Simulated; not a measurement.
# Cost against accuracy in the optics of TiO2 (model structure), part 2 of 2

Aim: to see which settings the spectrum of TiO2 (model structure) depends on, and what each costs. The cell was made here by substitution or stacking, whether or not such a phase is known.

DFT, PBE, plane-wave PAW, default files, scalar-relativistic, independent-particle optical response without local fields.

So far. Step 4 (PBE on a coarse mesh, 9×9×1): The static polarisability goes from 2.30 to 2.21 Å and the least direct gap stays at 2.89 eV, in 18 % of the base run's time. The lines are 0.15 eV wide here and 0.1 eV there, which moves peaks by itself. Step 5 (Hybrid HSE06): Against “PBE on a coarse mesh, 9×9×1”: The static polarisability goes from 2.21 to 1.45 Å and the least direct gap goes from 2.89 to 4.49 eV, at 116 times that run's time.

In doubt: masses and optical values from hybrid runs of this build are listed as unsure, which bears on optical spectra.

## (6) Biaxial strain, x -2.0 %, y -2.0 %

Deforming the cell changes overlaps and with them gaps and oscillator strengths.

This step: DFT, PBE, plane-wave PAW, default files, scalar-relativistic, independent-particle optical response without local fields.

The input, input.yaml:

```yaml
crystal:
  lattice:
    - [2.9298499898, -4.9e-09, 0.0]
    - [1.4649249991, 2.537324518, 0.0]
    - [0.0, 0.0, 16.93]
  atoms:
    - { symbol: Ti, position: [0.3333333333, 0.3333333333, 0.5] }
    - { symbol: O, position: [0.0, 0.0, 0.4430153489] }
    - { symbol: O, position: [0.6666666667, 0.6666666667, 0.5569846511] }
kpoints:
  mp_grid: { grid: [10, 10, 1] }
scf:
  occupations: { method: fixed }
hamiltonian:
  xc: pbe
  pseudopotentials: { kind: paw }
output:
  optics:
    e_range: [0, 12]
    de: 0.05
    sigma: 0.1
    nscf_kmesh: { grid: [18, 18, 1] }
    bands: { spectra_wanted_up_to: 12 }
```

On the command line:

```
> dft run input.yaml --threads 4 --pin off --max-ram 8192MiB --backend cpu --events-out ev --progress --plain --runs-dir out
```

Numbers of over 12 decimals in the logs are rounded to 6 here.

The program printed:

```text
[...]
Crystal: 3 atoms, lattice volume = 125.857 Å³
Basis set: ecut = 420 eV, 2421 PW (Γ)
Bands: 16, of which v1, the nominal top of the filled ones, is band 12 counted from 1 (11 counted from 0)
[...]
k-points: 14 of 100
[...]
SCF 1 converged in 10 iterations: F = -3638.265112 eV  dr2 = 2.75e-13
[...]
SCF converged after 10 iterations
Free energy (F): -3638.265112 eV
[...]
Fermi energy:    -4.227597 eV
[...]
(head of the table of spectra)
# eps_inf(xx yy zz) = 2.652707 2.652707 1.913416
# eps_inf_bands = all
# eps_inf_summed_bands(xx yy zz) = 2.558412 2.558412 1.794403
# eps_inf_completed(xx yy zz) = 2.652707 2.652707 1.913416
# k_sum = mesh_cells
# eps2_relative_error = 0.0009
# eps_inf_relative_error = 0.0043
# f_sum_n_eff(xx yy zz) = 9.825443 9.825443 8.443027 of n_electrons = 24.000000
# f_sum_n_eff_momentum_only(xx yy zz) = 8.257496 8.257496 7.183099
# n_bands = 26
# n_bands_set_by = photon_energy
# valid_up_to_ev = 15.864184
# evaluated_top_ev = 74.200000
# all_electron_strengths = true
# band_completion = completed
# lanczos_steps = 15
# wanted_up_to_ev = 12.000000
# change_inside_cells = 0.0045 (estimated)
```

Run time: 5 s. Hardware: 4 threads of AMD EPYC 9R45, shared host; peak memory 0.76 GiB.

This step gave:

* static polarisability along x: 2.227 Å
* onset (0.5 % absorbance, or the direct gap if higher): 3.024 eV
* strongest absorbance peak: 7.658 eV
* peak absorbance: 18.85 %
* least direct gap on the mesh: 3.024 eV
* bands summed: 26
* spectra valid up to: 15.86 eV
* electrons in the f-sum: 9.825

The atoms keep their fractional positions in the strained cell; they aren't relaxed.

The runs together. Table of absorbance of the free sheet by photon energy; read off at these points:

```
photon energy (eV)  base run (%)  biaxial strain, x -2.0 %, y -2.0 % (%)
             2.500             0                                       0
             2.750        0.0727                                  1.5e-4
             3.000          3.01                                    1.17
             3.250          5.17                                    3.43
             3.500          5.23                                    5.17
             3.750          6.71                                    6.04
             4.000          4.15                                    6.42
             4.250          9.80                                    6.41
             4.400          12.9                                    9.82
             4.500          11.1                                    9.02
             4.750          6.54                                    11.2
             5.000          8.22                                    7.20
             5.250          5.28                                    8.11
             5.500          9.52                                    5.54
             5.750          3.92                                    6.40
             6.000          15.1                                    7.28
             6.050          16.6                                    5.83
             6.250          12.3                                    5.20
             6.450          13.2                                    16.9
             6.500          13.1                                    16.2
             6.750          13.5                                    12.9
             7.000          17.1                                    13.0
             7.150          18.1                                    14.0
             7.250          16.9                                    15.6
             7.500          9.43                                    16.9
             7.650          8.38                                    18.8
             7.750          9.08                                    17.3
             7.950          15.9                                    10.4
             8.000          15.8                                    9.41
             8.250          4.31                                    9.71
             8.500          4.14                                    13.4
             8.750          6.17                                    4.33
             9.000          3.68                                       -
             9.250          3.53                                       -
             9.500          3.24                                       -
             9.750          8.27                                       -
            10.000          2.69                                       -
            10.250          1.46                                       -
            10.500          1.44                                       -
            10.750          1.25                                       -
            11.000          1.12                                       -
            11.250          1.06                                       -
            11.500          1.05                                       -
            11.750          1.06                                       -
            12.000          1.08                                       -
```

The static polarisability goes from 2.30 to 2.23 Å, the least direct gap goes from 2.89 to 3.02 eV, the onset goes from 2.89 to 3.02 eV and the strongest peak goes from 7.16 to 7.66 eV, at about the same cost.

## (7) Another setting tried

In this try the input is made faulty on purpose, to show what that does.

input.yaml, the sections that differ from step 6:

```yaml
crystal:
  lattice:
    - [2.9896428467, -5.0e-09, 0.0]
    - [1.4948214277, 2.589106651, 0.0]
    - [0.0, 0.0, 16.93]
  atoms:
    - { symbol: Ti, position: [0.3333333333, 0.3333333333, 0.5] }
    - { symbol: O, position: [0.0, 0.0, 0.4430153489] }
    - { symbol: O, position: [0.6666666667, 0.6666666667, 0.5569846511] }
scf:
  occupations: { method: fixed }
  max_iter: 75
magnetization:
  spin_polarized: [1, 2]
# kpoints, hamiltonian, output: as in step 6
```

The program printed:

```text
Error: YAML parse error: error: line 26 column 19: expected string scalar
  --> <input>:26:19
   |
24 |     bands: { spectra_wanted_up_to: 12 }
25 | magnetization:
26 |   spin_polarized: [1, 2]
   |                   ^ expected string scalar
```

Wall time 0.02 s (4 threads); peak memory 0.031 GiB.

The run ended with an error.

The program's message: “Error: YAML parse error: error: line 26 column 19: expected string scalar”

The change that led to it: magnetization.spin_polarized = [1, 2].

The base run's input doesn't have this fault.

## (8) Uniaxial strain, x -2.0 %

How does the response follow a deformation of the cell?

input.yaml, the sections that differ from step 7:

```yaml
crystal:
  lattice:
    - [2.9298499898, -5.0e-09, 0.0]
    - [1.4649249991, 2.589106651, 0.0]
    - [0.0, 0.0, 16.93]
  atoms:
    - { symbol: Ti, position: [0.3333333333, 0.3333333333, 0.5] }
    - { symbol: O, position: [0.0, 0.0, 0.4430153489] }
    - { symbol: O, position: [0.6666666667, 0.6666666667, 0.5569846511] }
scf:
  occupations: { method: fixed }
# kpoints, hamiltonian, output: as in step 7
# magnetization: removed
```

The program printed:

```text
[...]
Crystal: 3 atoms, lattice volume = 128.426 Å³
Basis set: ecut = 420 eV, 2457 PW (Γ)
Bands: 16, of which v1, the nominal top of the filled ones, is band 12 counted from 1 (11 counted from 0)
[...]
k-points: 31 of 100
[...]
SCF 1 converged in 10 iterations: F = -3638.298893 eV  dr2 = 1.99e-13
[...]
SCF converged after 10 iterations
Free energy (F): -3638.298893 eV
[...]
Fermi energy:    -4.262784 eV
[...]
(head of the table of spectra)
# eps_inf(xx yy zz) = 2.688193 2.673464 1.910888
# eps_inf_bands = all
# eps_inf_summed_bands(xx yy zz) = 2.593444 2.580909 1.791277
# eps_inf_completed(xx yy zz) = 2.688193 2.673464 1.910888
# k_sum = mesh_cells
# eps2_relative_error = 0.0009
# eps_inf_relative_error = 0.0044
# f_sum_n_eff(xx yy zz) = 9.780983 9.860757 8.375618 of n_electrons = 24.000000
# f_sum_n_eff_momentum_only(xx yy zz) = 8.224503 8.329122 7.149060
# n_bands = 26
# n_bands_set_by = photon_energy
# valid_up_to_ev = 15.638240
# evaluated_top_ev = 74.200000
# all_electron_strengths = true
# band_completion = completed
# lanczos_steps = 18
# wanted_up_to_ev = 12.000000
# change_inside_cells = 0.0047 (estimated)
```

Elapsed: 11 s, on 4 threads; peak memory 0.93 GiB.

Read-outs, printed or worked out from the files:

```
static polarisability along x                         : 2.274 Å
onset (0.5 % absorbance, or the direct gap if higher) : 2.868 eV
strongest absorbance peak                             : 7.495 eV
peak absorbance                                       : 19.15 %
least direct gap on the mesh                          : 2.868 eV
spectra valid up to                                   : 15.64 eV
electrons in the f-sum                                : 9.781
```

The atoms keep their fractional positions in the strained cell; they aren't relaxed.

The static polarisability goes from 2.30 to 2.27 Å, the least direct gap goes from 2.89 to 2.87 eV, the onset goes from 2.89 to 2.87 eV and the strongest peak goes from 7.16 to 7.50 eV, at 2.0 times the base run's time.

## (9) Cost and result

Missteps, static runs and runs along another axis are left out of this table.

Times are for 4 threads of AMD EPYC 9R45, shared host. The series side by side:

```
no.                                            run  static polarisability along x (Å)  least direct gap on the mesh (eV)     time  memory (GiB)
  1                                       spectrum                              2.303                              2.890    5.4 s          0.80
  2  PBE on a coarse mesh, 9×9×1 (k not converged)                              2.207                              2.888      1 s          0.41
  3                 hybrid HSE06 (k not converged)                              1.452                              4.494  1.9 min           1.4
  4             biaxial strain, x -2.0 %, y -2.0 %                              2.227                              3.024      5 s          0.76
  5                      uniaxial strain, x -2.0 %                              2.274                              2.868     11 s          0.93
```

## (10) Summary of results

```yaml
static_polarisability_along_x: 2.30 Å
onset_0p5_absorbance_or_the_direct_gap_if_higher: 2.89 eV
strongest_absorbance_peak: 7.16 eV
peak_absorbance: 18.2 %
```

What this shows: The static polarisability, missteps apart, moves most in “hybrid HSE06, against PBE on a coarse mesh, 9×9×1” (-34 %), “PBE on a coarse mesh, 9×9×1” (-4 %) and “biaxial strain, x -2.0 %, y -2.0 %” (-3 %). Lines 0.1 eV wide carry a tail of absorption under the direct gap, past the threshold already at 2.82 eV. Across the runs of step 9 the static polarisability along x runs from 1.45 Å (hybrid HSE06 (k not converged)) to 2.30 Å (spectrum), while the wall time spans a factor of 116. Excitons and phonon-assisted transitions are missing, and so are local fields; PBE gaps are as a rule too small, which pulls the onset down and the polarisability up. In the base run ε includes the program's bounded estimate of what the bands above those summed add. In the base run the cell is 16.9 Å high, and the in-plane polarisability is (ε − 1) times that height over 4π; a run in another cell uses its own height.

[Logs are printed without paths, hosts, clocks, repeated set-up lines and the standing remarks that a program may print on its own settings, such as how far it seeks lower states.]

[Hosts, paths, dates, database ids (printed as entryN), source tags and the programs' standing remarks are cut or masked in the printed files.]
